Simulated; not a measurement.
# Cost against accuracy in the optics of WSeS (model structure)

Aim: to see which settings the spectrum of WSeS (model structure) depends on, and what each costs. The structure is a model built here, which may or may not match a known phase.

Method: DFT, PBE, plane-wave PAW, default files, scalar-relativistic, independent-particle optical response without local fields.

Most raw output is cut from this account.

### Step 1. The starting structure

The cell holds 3 atoms: 1 W, 1 Se and 1 S. Cell: a = 3.314 Å, b = 3.314 Å, c = 30.335 Å, α = 90.0°, β = 90.0°, γ = 120.0°. All Mo replaced by W in a single layer of MoSeS. Vacuum lies along c. The height across the vacuum is the one that the program set for its solve, not the one typed.

### Step 2. Relaxation

The structure was built or cut out here, so it is relaxed before any spectrum is computed.

This step: DFT, PBE, plane-wave PAW, default files, scalar-relativistic, relaxation.

Contents of input.yaml:

```yaml
crystal:
  lattice:
    - [3.31430033, 0.0, 0.0]
    - [-1.65715017, 2.87026829, 0.0]
    - [0.0, 0.0, 19.20653151]
  atoms:
    - { symbol: W, position: [0.0, 0.0, 0.50454978] }
    - { symbol: Se, position: [0.66666667, 0.33333333, 0.41493916] }
    - { symbol: S, position: [0.66666667, 0.33333333, 0.58506084] }
  periodic: [true, true, false]
kpoints:
  mp_grid: { grid: [9, 9, 1] }
scf:
  occupations: { method: fermi_dirac, width: 0.05 }
hamiltonian:
  xc: pbe
  pseudopotentials: { kind: paw }
output:
  forces: true
  stress: true
relax:
  f_tol: 0.02
  max_steps: 50
  cell: {}
```

Command:

```bash
> dft run input.yaml --threads 4 --pin off --max-ram 8192MiB --backend cpu --events-out ev --progress --plain --runs-dir out
```

Wall time 12 s (4 threads of Intel Xeon Platinum 8375C at 2.90GHz (Ice Lake), shared host); peak memory 0.64 GiB.

With the open boundary the program solves in a cell lengthened to 30.3 Å along the normal; volumes below are of that cell.

The steps of the relaxation:

| step | energy less that of the first step (eV) | largest force component (eV/Å) | volume (Å³) |
| --- | --- | --- | --- |
| 1 | 0.0000 | 0.5399 | 288.57 |
| 2 | -0.0331 | 0.6632 | 275.59 |
| 3 | -0.0472 | 0.1228 | 276.87 |
| 4 | -0.0479 | 0.0320 | 278.63 |
| 5 | -0.0481 | 0.0093 | 277.99 |
| 6* | -0.0478 | 0.0093 | 277.99 |

Relaxation steps marked * repeat the geometry before them on a plane-wave basis chosen anew for their cell, so energy and pressure can jump there.

Forces are held to the 6 operations that the run works with; a distortion that breaks them can't arise in this run.

| cell as run | before | after | change |
| --- | --- | --- | --- |
| a (Å) | 3.314 | 3.253 | -1.9 % |
| b (Å) | 3.314 | 3.253 | -1.9 % |

The relaxed structure:

```cif
data_structure
_symmetry_space_group_name_H-M 'P 1'
_symmetry_Int_Tables_number 1
_cell_length_a 3.2530
_cell_length_b 3.2530
_cell_length_c 30.3349
_cell_angle_alpha 90.000
_cell_angle_beta 90.000
_cell_angle_gamma 120.000
_cell_volume 277.99
loop_
_atom_site_label
_atom_site_type_symbol
_atom_site_fract_x
_atom_site_fract_y
_atom_site_fract_z
_atom_site_occupancy
W1 W 0.00000 0.00000 0.31946 1
Se2 Se 0.66667 0.33333 0.26302 1
S3 S 0.66667 0.33333 0.37013 1
```

The relaxation ends with a largest force component of 0.0093 eV/Å.

### Step 3. Spectrum

The spectrum is a sum over vertical transitions between filled and empty bands at the fixed density, so many empty bands are needed.

This step: DFT, PBE, plane-wave PAW, default files, scalar-relativistic, independent-particle optical response without local fields.

Contents of input.yaml:

```yaml
crystal:
  lattice:
    - [3.252950446, 2.8e-09, 0.0]
    - [-1.6264752255, 2.8171377221, 0.0]
    - [0.0, 0.0, 30.3348948149]
  atoms:
    - { symbol: W, position: [0.0, 0.0, 0.3194617807] }
    - { symbol: Se, position: [0.6666666667, 0.3333333333, 0.2630160237] }
    - { symbol: S, position: [0.6666666667, 0.3333333333, 0.3701275345] }
  periodic: [true, true, false]
kpoints:
  mp_grid: { grid: [9, 9, 1] }
scf:
  occupations: { method: fixed }
hamiltonian:
  xc: pbe
  pseudopotentials: { kind: paw }
output:
  optics:
    e_range: [0, 12]
    de: 0.05
    sigma: 0.05
    nscf_kmesh: { grid: [18, 18, 1] }
    bands: { spectra_wanted_up_to: 12 }
```

It took 40 s on 4 threads; peak memory 1.4 GiB; 2.5 min of CPU time.

This step gave:

```
static polarisability along x                         : 7.146 Å
onset (0.5 % absorbance, or the direct gap if higher) : 1.694 eV
strongest absorbance peak                             : 3.047 eV
peak absorbance                                       : 24.38 %
least direct gap on the mesh                          : 1.694 eV
bands summed                                          : 53
spectra valid up to                                   : 16.18 eV
program's estimate of the k-sum error in Im epsilon   : 0.06 %
electrons in the f-sum                                : 21.57
```

The absorbance of the free sheet, E ∥ x or y has structure finer than the step of the table below, so its rows give means over 0.25 eV, whole bins alone (the curve runs from 0 to 12 eV). Peaks (eV: height): 2.550: 19.3, 3.050: 24.4, 3.500: 18.2, 4.050: 21.4, 5.400: 19.0, 6.400: 19.8, 7.050: 20.3.

The absorbance of the free sheet, E ∥ x or y by photon energy; means over each step:

| photon energy (eV) | absorbance of the free sheet, E ∥ x or y (%) |
| --- | --- |
| 1.25 | 0 |
| 1.50 | 0.0265 |
| 1.75 | 3.18 |
| 2.00 | 4.28 |
| 2.25 | 4.40 |
| 2.50 | 12.8 |
| 2.75 | 16.2 |
| 3.00 | 18.5 |
| 3.25 | 15.9 |
| 3.50 | 15.4 |
| 3.75 | 13.9 |
| 4.00 | 20.1 |
| 4.25 | 17.5 |
| 4.50 | 17.2 |
| 4.75 | 13.8 |
| 5.00 | 12.8 |
| 5.25 | 17.1 |
| 5.50 | 16.2 |
| 5.75 | 15.9 |
| 6.00 | 15.1 |
| 6.25 | 15.4 |
| 6.50 | 17.2 |
| 6.75 | 13.8 |
| 7.00 | 16.9 |
| 7.25 | 9.79 |
| 7.50 | 8.27 |
| 7.75 | 9.88 |
| 8.00 | 10.4 |
| 8.25 | 11.0 |
| 8.50 | 8.61 |
| 8.75 | 8.57 |
| 9.00 | 9.82 |
| 9.25 | 11.4 |
| 9.50 | 11.5 |
| 9.75 | 11.9 |
| 10.00 | 12.2 |
| 10.25 | 12.4 |
| 10.50 | 13.0 |
| 10.75 | 14.4 |
| 11.00 | 14.1 |
| 11.25 | 12.4 |
| 11.50 | 11.4 |
| 11.75 | 11.5 |

### Step 4. Line width, 0.3 eV

Only the lines' width or shape changes, not the transitions.

Changes to input.yaml since step 3:

```diff
@@ -21,3 +21,3 @@
     de: 0.05
-    sigma: 0.05
+    sigma: 0.3
     nscf_kmesh: { grid: [18, 18, 1] }
```

Run time: 31 s. Hardware: 4 threads; peak memory 1.3 GiB.

Numbers from this step:

- static polarisability along x: 7.175 Å
- strongest absorbance peak: 4.115 eV
- peak absorbance: 18.37 %
- bands summed: 56
- spectra valid up to: 16.17 eV
- program's estimate of the k-sum error in Im epsilon: 0.72 %
- electrons in the f-sum: 21.73

The absorbance of the free sheet has structure finer than the step of the table below, so its rows give means over 0.25 eV, whole bins alone (the curve runs from 0 to 12 eV). Peaks (eV: height): base run 2.550: 19.3, 3.050: 24.4, 3.500: 18.2, 4.050: 21.4, 5.400: 19.0, 6.400: 19.8, 7.050: 20.3; line width, 0.3 eV 4.100: 18.4, 5.450: 16.4, 10.850: 14.0.

The runs together. Table of absorbance of the free sheet by photon energy; means over each step:

| photon energy (eV) | base run (%) | line width, 0.3 eV (%) |
| --- | --- | --- |
| 0.75 | 0 | 3.6e-5 |
| 1.00 | 0 | 0.00341 |
| 1.25 | 0 | 0.0926 |
| 1.50 | 0.0265 | 0.794 |
| 1.75 | 3.18 | 2.52 |
| 2.00 | 4.28 | 4.13 |
| 2.25 | 4.40 | 6.49 |
| 2.50 | 12.8 | 11.6 |
| 2.75 | 16.2 | 15.7 |
| 3.00 | 18.5 | 17.2 |
| 3.25 | 15.9 | 16.8 |
| 3.50 | 15.4 | 15.6 |
| 3.75 | 13.9 | 16.0 |
| 4.00 | 20.1 | 17.9 |
| 4.25 | 17.5 | 18.0 |
| 4.50 | 17.2 | 16.5 |
| 4.75 | 13.8 | 14.7 |
| 5.00 | 12.8 | 14.3 |
| 5.25 | 17.1 | 15.8 |
| 5.50 | 16.2 | 16.3 |
| 5.75 | 15.9 | 15.8 |
| 6.00 | 15.1 | 15.4 |
| 6.25 | 15.4 | 15.8 |
| 6.50 | 17.2 | 16.0 |
| 6.75 | 13.8 | 15.2 |
| 7.00 | 16.9 | 14.4 |
| 7.25 | 9.79 | 11.7 |
| 7.50 | 8.27 | 9.45 |
| 7.75 | 9.88 | 9.68 |
| 8.00 | 10.4 | 10.3 |
| 8.25 | 11.0 | 10.2 |
| 8.50 | 8.61 | 9.34 |
| 8.75 | 8.57 | 9.08 |
| 9.00 | 9.82 | 9.95 |
| 9.25 | 11.4 | 11.0 |
| 9.50 | 11.5 | 11.5 |
| 9.75 | 11.9 | 11.9 |
| 10.00 | 12.2 | 12.2 |
| 10.25 | 12.4 | 12.5 |
| 10.50 | 13.0 | 13.2 |
| 10.75 | 14.4 | 13.9 |
| 11.00 | 14.1 | 13.6 |
| 11.25 | 12.4 | 12.6 |
| 11.50 | 11.4 | 11.7 |
| 11.75 | 11.5 | 11.1 |

The static polarisability goes from 7.15 to 7.18 Å, the least direct gap stays at 1.69 eV, the onset stays at 1.69 eV and the strongest peak, at 3.05 eV before, now lies at 4.11 eV (another peak of like height takes the lead), in 79 % of the base run's time.

### Step 5. Biaxial strain, x -2.0 %, y -2.0 %

Deforming the cell changes overlaps and with them gaps and oscillator strengths.

Changes to input.yaml since step 4:

```diff
@@ -2,4 +2,4 @@
   lattice:
-    - [3.252950446, 2.8e-09, 0.0]
-    - [-1.6264752255, 2.8171377221, 0.0]
+    - [3.1878914371, 2.8e-09, 0.0]
+    - [-1.593945721, 2.7607949677, 0.0]
     - [0.0, 0.0, 30.3348948149]
@@ -11,3 +11,3 @@
 kpoints:
-  mp_grid: { grid: [9, 9, 1] }
+  mp_grid: { grid: [10, 10, 1] }
 scf:
@@ -21,3 +21,3 @@
     de: 0.05
-    sigma: 0.3
+    sigma: 0.05
     nscf_kmesh: { grid: [18, 18, 1] }
```

Elapsed: 35 s, on 4 threads; peak memory 1.4 GiB.

This step gave:

```
static polarisability along x                         : 6.954 Å
onset (0.5 % absorbance, or the direct gap if higher) : 1.919 eV
strongest absorbance peak                             : 3.306 eV
peak absorbance                                       : 25.24 %
least direct gap on the mesh                          : 1.919 eV
bands summed                                          : 51
spectra valid up to                                   : 15.62 eV
program's estimate of the k-sum error in Im epsilon   : 0.06 %
electrons in the f-sum                                : 21.60
```

The atoms keep their fractional positions in the strained cell; they aren't relaxed.

The absorbance of the free sheet has structure finer than the step of the table below, so its rows give means over 0.25 eV, whole bins alone (the curve runs from 0 to 12 eV). Peaks (eV: height): base run 2.550: 19.3, 3.050: 24.4, 3.500: 18.2, 4.050: 21.4, 5.400: 19.0, 6.400: 19.8, 7.050: 20.3; biaxial strain, x -2.0 %, y -2.0 % 2.650: 20.1, 3.300: 25.2, 3.700: 18.2, 4.150: 22.6, 5.500: 20.6, 6.600: 18.8, 7.200: 18.0.

The runs together. Absorbance of the free sheet against photon energy; means over each step:

| photon energy (eV) | base run (%) | biaxial strain, x -2.0 %, y -2.0 % (%) |
| --- | --- | --- |
| 1.25 | 0 | 0 |
| 1.50 | 0.0265 | 0 |
| 1.75 | 3.18 | 0.0855 |
| 2.00 | 4.28 | 3.67 |
| 2.25 | 4.40 | 4.52 |
| 2.50 | 12.8 | 9.83 |
| 2.75 | 16.2 | 18.7 |
| 3.00 | 18.5 | 11.8 |
| 3.25 | 15.9 | 19.1 |
| 3.50 | 15.4 | 16.1 |
| 3.75 | 13.9 | 15.9 |
| 4.00 | 20.1 | 18.5 |
| 4.25 | 17.5 | 20.6 |
| 4.50 | 17.2 | 18.4 |
| 4.75 | 13.8 | 16.2 |
| 5.00 | 12.8 | 12.8 |
| 5.25 | 17.1 | 15.1 |
| 5.50 | 16.2 | 18.2 |
| 5.75 | 15.9 | 15.3 |
| 6.00 | 15.1 | 16.5 |
| 6.25 | 15.4 | 15.9 |
| 6.50 | 17.2 | 17.5 |
| 6.75 | 13.8 | 16.6 |
| 7.00 | 16.9 | 14.2 |
| 7.25 | 9.79 | 16.3 |
| 7.50 | 8.27 | 10.8 |
| 7.75 | 9.88 | 8.57 |
| 8.00 | 10.4 | 10.4 |
| 8.25 | 11.0 | 10.9 |
| 8.50 | 8.61 | 10.9 |
| 8.75 | 8.57 | 9.72 |
| 9.00 | 9.82 | 9.12 |
| 9.25 | 11.4 | 10.5 |
| 9.50 | 11.5 | 11.3 |
| 9.75 | 11.9 | 12.8 |
| 10.00 | 12.2 | 14.3 |
| 10.25 | 12.4 | 13.5 |
| 10.50 | 13.0 | 13.5 |
| 10.75 | 14.4 | 14.6 |
| 11.00 | 14.1 | 15.4 |
| 11.25 | 12.4 | 14.1 |
| 11.50 | 11.4 | 11.5 |
| 11.75 | 11.5 | 11.7 |

The static polarisability goes from 7.15 to 6.95 Å, the least direct gap goes from 1.69 to 1.92 eV, the onset goes from 1.69 to 1.92 eV and the strongest peak goes from 3.05 to 3.31 eV, at about the same cost.

### Step 6. Cost and result

Times are for 4 threads of Intel Xeon Platinum 8375C at 2.90GHz (Ice Lake), shared host. The runs compared:

| no. | run | strongest absorbance peak (eV) | onset (0.5 % absorbance, or the direct gap if higher) (eV) | static polarisability along x (Å) | time | memory (GiB) |
| --- | --- | --- | --- | --- | --- | --- |
| 1 | spectrum | 3.047 | 1.694 | 7.146 | 40 s | 1.4 |
| 2 | line width, 0.3 eV | 4.115 | 1.694 | 7.175 | 31 s | 1.3 |
| 3 | biaxial strain, x -2.0 %, y -2.0 % | 3.306 | 1.919 | 6.954 | 35 s | 1.4 |

### Step 7. Summary of results

```
static polarisability along x                         : 7.15 Å
onset (0.5 % absorbance, or the direct gap if higher) : 1.69 eV
strongest absorbance peak                             : 3.05 eV
peak absorbance                                       : 24.4 %
```

**Reading.** The static polarisability moves most in “biaxial strain, x -2.0 %, y -2.0 %” (-3 %). It changes by under 1 % in “line width, 0.3 eV”. Lines 0.05 eV wide carry a tail of absorption under the direct gap, past the threshold already at 1.65 eV. Excitons and phonon-assisted transitions are missing, and so are local fields; PBE gaps are as a rule too small, which pulls the onset down and the polarisability up. In the base run ε includes the program's bounded estimate of what the bands above those summed add. Spin-orbit coupling is left out although heavy atoms are present. In the base run the cell is 30.3 Å high, and the in-plane polarisability is (ε − 1) times that height over 4π; a run in another cell uses its own height.

[Logs are printed without paths, hosts, clocks, repeated set-up lines and the standing remarks that a program may print on its own settings, such as how far it seeks lower states.]

[Hosts, paths, dates, database ids (printed as entryN), source tags and the programs' standing remarks are cut or masked in the printed files.]
